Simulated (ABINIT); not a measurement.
# InP (F-43m): a self-consistent loop beyond G0W0, cycle by cycle

How far does self-consistency move the gap of InP (F-43m)?

Calculated with ABINIT 10.8.3; LDA and many-body steps on it, plane waves.

### Step 1. Set-up

It takes space group F-43m (No. 216, cubic). Conventional cell: a = 5.869 Å, b = 5.869 Å, c = 5.869 Å, α = 90.00°, β = 90.00°, γ = 90.00°. Nearest to In lie 4 P at 2.54 Å. Nearest to P lie 4 In at 2.54 Å. Farther neighbours are not listed.

The cell and positions come from the Crystallography Open Database and are kept as given unless a step says otherwise.

### Step 2. Empty states on the mesh, 4×4×4 mesh, 171 bands

This step: ABINIT 10.8.3; DFT, LDA, plane waves, norm-conserving pseudopotentials.

The sums over transitions need many empty states on a uniform mesh; this step solves for them.

run.abi reads:

```
acell 3*1.0 Angstrom
rprim 
  -0.000000000000 2.934350000000 2.934350000000
  2.934350000000 -0.000000000000 2.934350000000
  2.934350000000 2.934350000000 -0.000000000000
ntypat 2
znucl 49 15
natom 2
typat 1 2
xred 
  0.000000000000 0.000000000000 0.000000000000
  0.250000000000 0.250000000000 0.250000000000
pp_dirpath "pseudos"
pseudos "In.upf, P.upf"
ecut 33
ngkpt 4 4 4
nshiftk 1
shiftk 0 0 0
kptopt 1
chksymbreak 0
irdden 1
istwfk *1
nband 171
prtvol 0
optdriver 6
gwr_task "HDIAGO"
paral_kgb 0
occopt 1
indata_prefix "in"
outdata_prefix "out"
tmpdata_prefix "tmp"
```

The run is started by

```
OMP_NUM_THREADS=1 mpirun -n 4 abinit run.abi > log
```

Log:

```text
.Version 10.8.3 of ABINIT. v10.8.2 released Aug 2026.

 Symmetries : space group F-4 3 m (#216); Bravais cF (face-center cubic)
[... echo of the input left out ...]
== DATASET  1 ==================================================================
-   mpi_nproc: 4, omp_nthreads: 1 (-1 if OMP is not activated)

--- !DatasetInfo
iteration_state: {dtset: 1, }
dimensions: {natom: 2, nkpt: 8, mband: 171, nsppol: 1, nspinor: 1, nspden: 1, mpw: 3119, }
cutoff_energies: {ecut:  33.0, pawecutdg:  -1.0, }
[...]
Direct band gap semiconductor
 Fundamental gap:     0.457 (eV)
   VBM:     4.737 (eV) at k: [ 0.0000E+00,  0.0000E+00,  0.0000E+00]
   CBM:     5.194 (eV) at k: [ 0.0000E+00,  0.0000E+00,  0.0000E+00]
 Direct gap:         0.457 (eV) at k: [ 0.0000E+00,  0.0000E+00,  0.0000E+00]

== END DATASET(S) ==============================================================
================================================================================

 -outvars: echo values of variables after computation  --------
           etotal      0.0000000000E+00
            nband         171
             nkpt           8
          spgroup         216
 [... the other variables as echoed above ...]

 Calculation completed.
```

The job ended after 44 s (4 MPI ranks of Arm Neoverse V2, shared host; peak memory 2.3 GiB; 2.9 min of CPU time).

This step gave:

```yaml
gap: 0.4573 eV
k_of_the_valence_top: 0, 0, 0
k_of_the_conduction_bottom: 0, 0, 0
least_direct_gap: 0.4573 eV
k_points_computed: 8
lowest_point_of_the_top_converged_band_above_the_valence_top: 108.1618 eV
```

On this mesh the gap is 0.457 eV.

The density comes from a self-consistent run that is not shown.

### Step 3. Screening, 4×4×4 mesh, 163 bands, screening to 225.9 eV

The RPA dielectric matrix is built and inverted for each q.

This step: RPA screening on LDA, plane waves, norm-conserving pseudopotentials.

Edit run.abi of step 2 so:

```diff
@@ -20,10 +20,11 @@
 chksymbreak 0
-irdden 1
 istwfk *1
-nband 171
-prtvol 0
-optdriver 6
-gwr_task "HDIAGO"
-paral_kgb 0
 occopt 1
+irdwfk 1
+optdriver 3
+nband 163
+ecuteps 8.3
+inclvkb 2
+awtr 1
+symchi 1
 indata_prefix "in"
```

Log:

```text
.Version 10.8.3 of ABINIT. v10.8.2 released Aug 2026.

 Symmetries : space group F-4 3 m (#216); Bravais cF (face-center cubic)
[... echo of the input left out ...]
== DATASET  1 ==================================================================
-   mpi_nproc: 4, omp_nthreads: 1 (-1 if OMP is not activated)

--- !DatasetInfo
iteration_state: {dtset: 1, }
dimensions: {natom: 2, nkpt: 8, mband: 163, nsppol: 1, nspinor: 1, nspden: 1, mpw: 3119, }
cutoff_energies: {ecut:  33.0, pawecutdg:  -1.0, }
electrons: {nelect:   2.60000000E+01, charge:   0.00000000E+00, occopt:   1.00000000E+00, tsmear:   1.00000000E-02, }

 SCREENING: Calculation of the susceptibility and dielectric matrices

 Based on a program developped by R.W. Godby, V. Olevano, G. Onida, and L. Reining.
 Incorporated in ABINIT by V. Olevano, G.-M. Rignanese, and M. Torrent.
.Using double precision arithmetic ; gwpc =  8

[... cell and pseudopotentials left out ...]
--------------------------------------------------------------------------------

 ==== K-mesh for the wavefunctions ====
 Number of points in the irreducible wedge :     8
[... list of points left out ...]
 Together with 24 symmetry operations and time-reversal symmetry
 yields    64 points in the full Brillouin Zone.

 ==== Q-mesh for the screening function ====
 Number of points in the irreducible wedge :     8
[... list of points left out ...]
 Together with 24 symmetry operations and time-reversal symmetry
 yields    64 points in the full Brillouin Zone.

 setmesh: FFT mesh size selected  =    32x   32x   32
          total number of points  =        32768

 vcoul_init : cutoff-mode = AUXILIARY_FUNCTION
 q-points for optical limit:   1
     1)      0.000010    0.000020    0.000030

- screening: taking advantage of time-reversal symmetry
- Maximum band index for partially occupied states nbvw = 13
- Remaining bands to be divided among processors   nbcw = 150
- Number of bands treated by each node ~37

 Number of electrons calculated from density =   26.0000; Expected =   26.0000
 average of density, n =  0.076245
 r_s =    1.4630
 omega_plasma =   26.6355 [eV]

 calculating chi0 at frequencies [eV] :
  1    0.000000E+00    0.000000E+00
  2    0.000000E+00    2.663552E+01

--------------------------------------------------------------------------------
  q-point number  1        q = ( 0.000000, 0.000000, 0.000000) [r.l.u.]
--------------------------------------------------------------------------------
[... chi0 elements left out ...]
 For q-point:  0.000010 0.000020 0.000030
  dielectric constant = 125.3132
  dielectric constant without local fields = 133.1429

  Average fulfillment of the sum rule on Im[epsilon] for q-point    1 :     73.76  [%]
[... wings left out ...]
  q-point number  2        q = ( 0.250000, 0.000000, 0.000000) [r.l.u.]
--------------------------------------------------------------------------------
[... chi0 elements left out ...]
  Average fulfillment of the sum rule on Im[epsilon] for q-point    2 :     83.89  [%]

 [... 6 further q-points ...]
```

The job ended after 62 s (4 MPI ranks; peak memory 1.2 GiB).

Numbers from this step:

```yaml
eps_infinity_with_local_fields_on_this_mesh_along_the_program_s_q_direction: 125.3
the_same_without_local_fields: 133.1
plasma_frequency: 26.64 eV
plane_waves_in_the_screening_matrix: 387
```

Local fields lower ε∞ by 6 %. The value itself is an artefact of the mesh, where one narrow direct gap carries too much weight.

### Step 4. G0W0

The self-energy is evaluated for the states that the input lists, and the levels follow from it, in one-shot runs by the linearised quasiparticle equation.

This step: G0W0 on LDA, plane waves, norm-conserving pseudopotentials.

Edit run.abi of step 3 so:

```diff
@@ -23,8 +23,19 @@
 irdwfk 1
-optdriver 3
+optdriver 4
 nband 163
+gwcalctyp 0
+ecutsigx 33
+symsigma 1
+nkptgw 3
+kptgw 
+  0.0000000000 0.0000000000 0.0000000000
+  0.5000000000 0.0000000000 0.0000000000
+  0.5000000000 0.5000000000 0.0000000000
+bdgw 
+  11 17
+  12 16
+  12 15
 ecuteps 8.3
-inclvkb 2
-awtr 1
-symchi 1
+irdscr 1
+ppmodel 1
 indata_prefix "in"
```

Log:

```text
.Version 10.8.3 of ABINIT. v10.8.2 released Aug 2026.

 Symmetries : space group F-4 3 m (#216); Bravais cF (face-center cubic)
[... echo of the input left out ...]
== DATASET  1 ==================================================================
-   mpi_nproc: 4, omp_nthreads: 1 (-1 if OMP is not activated)

--- !DatasetInfo
iteration_state: {dtset: 1, }
dimensions: {natom: 2, nkpt: 8, mband: 163, nsppol: 1, nspinor: 1, nspden: 1, mpw: 3119, }
cutoff_energies: {ecut:  33.0, pawecutdg:  -1.0, }
electrons: {nelect:   2.60000000E+01, charge:   0.00000000E+00, occopt:   1.00000000E+00, tsmear:   1.00000000E-02, }

 SIGMA: Calculation of the GW corrections

 Based on a program developped by R.W. Godby, V. Olevano, G. Onida, and L. Reining.
 Incorporated in ABINIT by V. Olevano, G.-M. Rignanese, and M. Torrent.
.Using double precision arithmetic ; gwpc =  8

[... cell and pseudopotentials left out ...]
--------------------------------------------------------------------------------

 ==== K-mesh for the wavefunctions ====
 Number of points in the irreducible wedge :     8
[... list of points left out ...]
 Together with 24 symmetry operations and time-reversal symmetry
 yields    64 points in the full Brillouin Zone.

 ==== Q-mesh for screening function ====
 Number of points in the irreducible wedge :     8
[... list of points left out ...]
 Together with 24 symmetry operations and time-reversal symmetry
 yields    64 points in the full Brillouin Zone.

 vcoul_init : cutoff-mode = AUXILIARY_FUNCTION
 q-points for optical limit:   1
     1)      0.000010    0.000020    0.000030
 setmesh: FFT mesh size selected  =    45x   45x   45
          total number of points  =        91125

 Number of electrons calculated from density =   26.0000; Expected =   26.0000
 average of density, n =  0.076245
 r_s =    1.4630
 omega_plasma =   26.6355 [eV]

 === KS Band Gaps ===
  >>>> For spin  1
   Minimum direct gap =   0.4573 [eV], located at k-point      :   0.0000  0.0000  0.0000
   Fundamental gap    =   0.4573 [eV], Top of valence bands at :   0.0000  0.0000  0.0000
                                       Bottom of conduction at :   0.0000  0.0000  0.0000
 SIGMA fundamental parameters:
 PLASMON POLE MODEL  1
 number of plane-waves for SigmaX                 3119
 number of plane-waves for SigmaC and W            387
 number of plane-waves for wavefunctions          3119
 number of bands                                   163
 number of independent spin polarizations            1
 number of spinorial components                      1
 number of k-points in IBZ                           8
 number of q-points in IBZ                           8
 number of symmetry operations                      24
 number of k-points in BZ                           64
 number of q-points in BZ                           64
 number of frequencies for dSigma/dE                 9
 frequency step for dSigma/dE [eV]                0.25
 number of omega for Sigma on real axis              0
 max omega for Sigma on real axis  [eV]           0.00
 zcut for avoiding poles [eV]                     0.10

 EPSILON^-1 parameters (SCR file):
 dimension of the eps^-1 matrix on file            387
 dimension of the eps^-1 matrix used               387
 number of plane-waves for wavefunctions          3119
 number of bands                                   163
 number of q-points in IBZ                           8
 number of frequencies                               2
 number of real frequencies                          1
 number of imag frequencies                          1

 matrix elements of self-energy operator (all in [eV])

 Perturbative Calculation

--- !SelfEnergy_ee
iteration_state: {dtset: 1, }
kpoint     : [   0.000,    0.000,    0.000, ]
spin       : 1
KS_gap     :    0.457
QP_gap     :    1.309
Delta_QP_KS:    0.852
data: !SigmaeeData |
     Band     E0 <VxcDFT>   SigX SigC(E0)      Z dSigC/dE  Sig(E)    E-E0       E
       11   4.737 -12.866 -14.742   1.056   0.775  -0.291 -13.501  -0.635   4.102
       12   4.737 -12.866 -14.742   1.056   0.775  -0.291 -13.501  -0.635   4.102
       13   4.737 -12.866 -14.742   1.056   0.775  -0.291 -13.501  -0.635   4.102
       14   5.194 -12.080  -7.881  -3.924   0.788  -0.269 -11.863   0.217   5.411
       15   8.694 -11.123  -6.361  -4.333   0.794  -0.260 -10.782   0.341   9.036
       16   8.694 -11.123  -6.361  -4.333   0.794  -0.260 -10.782   0.341   9.036
[...]
--- !SelfEnergy_ee
iteration_state: {dtset: 1, }
kpoint     : [   0.500,    0.000,    0.000, ]
spin       : 1
KS_gap     :    2.280
QP_gap     :    3.148
Delta_QP_KS:    0.868
data: !SigmaeeData |
     Band     E0 <VxcDFT>   SigX SigC(E0)      Z dSigC/dE  Sig(E)    E-E0       E
[...]
--- !SelfEnergy_ee
iteration_state: {dtset: 1, }
kpoint     : [   0.500,    0.500,    0.000, ]
spin       : 1
KS_gap     :    3.948
QP_gap     :    4.638
Delta_QP_KS:    0.689
data: !SigmaeeData |
     Band     E0 <VxcDFT>   SigX SigC(E0)      Z dSigC/dE  Sig(E)    E-E0       E
[...]
13   2.391 -11.496 -14.128   1.821   0.768  -0.301 -12.119  -0.623   1.768
       14   6.340  -9.580  -5.625  -3.874   0.806  -0.241  -9.514   0.066   6.406
       15   6.853 -10.943  -6.695  -4.009   0.797  -0.255 -10.752   0.190   7.043

== END DATASET(S) ==============================================================
================================================================================

 -outvars: echo values of variables after computation  --------
           etotal      0.0000000000E+00
            nband         163
             nkpt           8
          spgroup         216
 [... the other variables as echoed above ...]

 Calculation completed.
```

Run time: 43 s. Hardware: 4 MPI ranks; peak memory 1.4 GiB.

This step gave:

```yaml
g0w0_gap_on_the_points_computed: 1.309 eV
starting_gap_on_the_mesh: 0.4573 eV
k_of_the_valence_top: 0, 0, 0
k_of_the_conduction_bottom: 0, 0, 0
z_at_the_valence_top: 0.775
z_at_the_conduction_bottom: 0.788
least_direct_g0w0_gap_on_the_computed_points: 1.309 eV
```

The gap on the mesh goes from 0.46 eV to 1.31 eV, a correction of +0.85 eV.

### Step 5. QSGW, cycle 1

This step: QSGW on LDA, plane waves, norm-conserving pseudopotentials.

Edit run.abi of step 4 so:

```diff
@@ -25,14 +25,24 @@
 nband 163
-gwcalctyp 0
+gwcalctyp 28
 ecutsigx 33
-symsigma 1
-nkptgw 3
+symsigma 0
+nkptgw 8
 kptgw 
   0.0000000000 0.0000000000 0.0000000000
+  0.2500000000 0.0000000000 0.0000000000
   0.5000000000 0.0000000000 0.0000000000
+  0.2500000000 0.2500000000 0.0000000000
+  0.5000000000 0.2500000000 0.0000000000
+  -0.2500000000 0.2500000000 0.0000000000
   0.5000000000 0.5000000000 0.0000000000
+  -0.2500000000 0.5000000000 0.2500000000
 bdgw 
-  11 17
-  12 16
-  12 15
+  11 23
+  11 23
+  11 23
+  11 23
+  11 23
+  11 23
+  11 23
+  11 23
 ecuteps 8.3
@@ -40,2 +50,3 @@
 ppmodel 1
+rhoqpmix 0.3
 indata_prefix "in"
```

Log:

```text
.Version 10.8.3 of ABINIT. v10.8.2 released Aug 2026.

 Symmetries : space group F-4 3 m (#216); Bravais cF (face-center cubic)
[... echo of the input left out ...]
== DATASET  1 ==================================================================
-   mpi_nproc: 4, omp_nthreads: 1 (-1 if OMP is not activated)

--- !DatasetInfo
iteration_state: {dtset: 1, }
dimensions: {natom: 2, nkpt: 8, mband: 163, nsppol: 1, nspinor: 1, nspden: 1, mpw: 3119, }
cutoff_energies: {ecut:  33.0, pawecutdg:  -1.0, }
electrons: {nelect:   2.60000000E+01, charge:   0.00000000E+00, occopt:   1.00000000E+00, tsmear:   1.00000000E-02, }

 SIGMA: Calculation of the GW corrections

 Based on a program developped by R.W. Godby, V. Olevano, G. Onida, and L. Reining.
 Incorporated in ABINIT by V. Olevano, G.-M. Rignanese, and M. Torrent.
.Using double precision arithmetic ; gwpc =  8

[... cell and pseudopotentials left out ...]
--------------------------------------------------------------------------------

 ==== K-mesh for the wavefunctions ====
 Number of points in the irreducible wedge :     8
[... list of points left out ...]
 Together with 24 symmetry operations and time-reversal symmetry
 yields    64 points in the full Brillouin Zone.

 ==== Q-mesh for screening function ====
 Number of points in the irreducible wedge :     8
[... list of points left out ...]
 Together with 24 symmetry operations and time-reversal symmetry
 yields    64 points in the full Brillouin Zone.

 vcoul_init : cutoff-mode = AUXILIARY_FUNCTION
 q-points for optical limit:   1
     1)      0.000010    0.000020    0.000030
 setmesh: FFT mesh size selected  =    45x   45x   45
          total number of points  =        91125

 Number of electrons calculated from density =   26.0000; Expected =   26.0000
[...]
spin       : 1
KS_gap     :    3.948
QP_gap     :    4.841
Delta_QP_KS:    0.893
data: !SigmaeeData |
     Band     E_DFT   <VxcDFT>   E(N-1)  <Hhartree>   SigX  SigC[E(N-1)]    Z     dSigC/dE  Sig[E(N)]  DeltaE  E(N)_pert E(N)_diago
[...]
--- !SelfEnergy_ee
iteration_state: {dtset: 1, }
kpoint     : [  -0.250,    0.500,    0.250, ]
spin       : 1
KS_gap     :    7.140
QP_gap     :    7.857
Delta_QP_KS:    0.717
data: !SigmaeeData |
     Band     E_DFT   <VxcDFT>   E(N-1)  <Hhartree>   SigX  SigC[E(N-1)]    Z     dSigC/dE  Sig[E(N)]  DeltaE  E(N)_pert E(N)_diago
[...]
22    19.104    -9.184    19.104    28.288    -2.762    -6.501     1.000     0.000    -9.263    -0.079    19.026    19.030
       23    21.211   -11.369    21.211    32.580    -3.965    -7.556     1.000     0.000   -11.520    -0.151    21.060    21.069

 New Fermi energy :        1.718474E-01 Ha ,    4.676205E+00 eV

 === QP Band Gaps ===
  >>>> For spin  1
   Minimum direct gap =   1.5211 [eV], located at k-point      :   0.0000  0.0000  0.0000
   Fundamental gap    =   1.5211 [eV], Top of valence bands at :   0.0000  0.0000  0.0000
                                       Bottom of conduction at :   0.0000  0.0000  0.0000

 writing QP data on file : out_QPS

 Convergence of QP corrections
 >>>>> For spin  1 <<<<<
.  kptgw no:  1; Maximum DeltaE = (   0.000   0.000) for band index:  3
.  kptgw no:  2; Maximum DeltaE = (   0.430  -0.000) for band index:  3
.  kptgw no:  3; Maximum DeltaE = (   0.385  -0.001) for band index:  3
[...]
.  kptgw no:  7; Maximum DeltaE = (   0.110   0.000) for band index:  2
.  kptgw no:  8; Maximum DeltaE = (   0.239  -0.000) for band index:  2

== END DATASET(S) ==============================================================
================================================================================

 -outvars: echo values of variables after computation  --------
           etotal      0.0000000000E+00
            nband         163
             nkpt           8
          spgroup         216
 [... the other variables as echoed above ...]

 Calculation completed.
```

Wall time 9.6 min (4 MPI ranks); peak memory 1.6 GiB; 38 min of CPU time.

Numbers from this step:

| Quantity | Value |
| --- | --- |
| quasiparticle gap on the mesh | 1.521 eV |
| gap of the density functional on the mesh | 0.4573 eV |
| k of the valence top | 0, 0, 0 |
| k of the conduction bottom | 0, 0, 0 |
| Z at the valence top | 1 |
| Z at the conduction bottom | 1 |
| least direct quasiparticle gap on the computed points | 1.521 eV |

Against G0W0 in ABINIT (4×4×4 mesh, 163 bands, screening to 225.9 eV, Godby-Needs plasmon pole), the gap moves by +0.212 eV.

(Part 1 of 3 ends here.)

[Paths, hosts, dates, memory and timing lines, banners, echoed tables and standing remarks are left out of the program output.]

[Logs are printed without paths, hosts, clocks, repeated set-up lines and the standing remarks that a program may print on its own settings, such as how far it seeks lower states.]

[Runs of the session that timed out or met a known fault of the program may be left out.]

[Hosts, paths, dates, database ids (printed as entryN), source tags and the programs' standing remarks are cut or masked in the printed files.]

[G0W0 gaps are taken among the corrected bands and points alone; a level outside them can change the order at an edge.]

[Where the unnamed code stands beside ABINIT at settings called matched, ABINIT's density can come from a denser mesh and the files from another edition; pairs whose starting gaps differed by over 0.03 eV were left out, so agreement reads better than it is.]
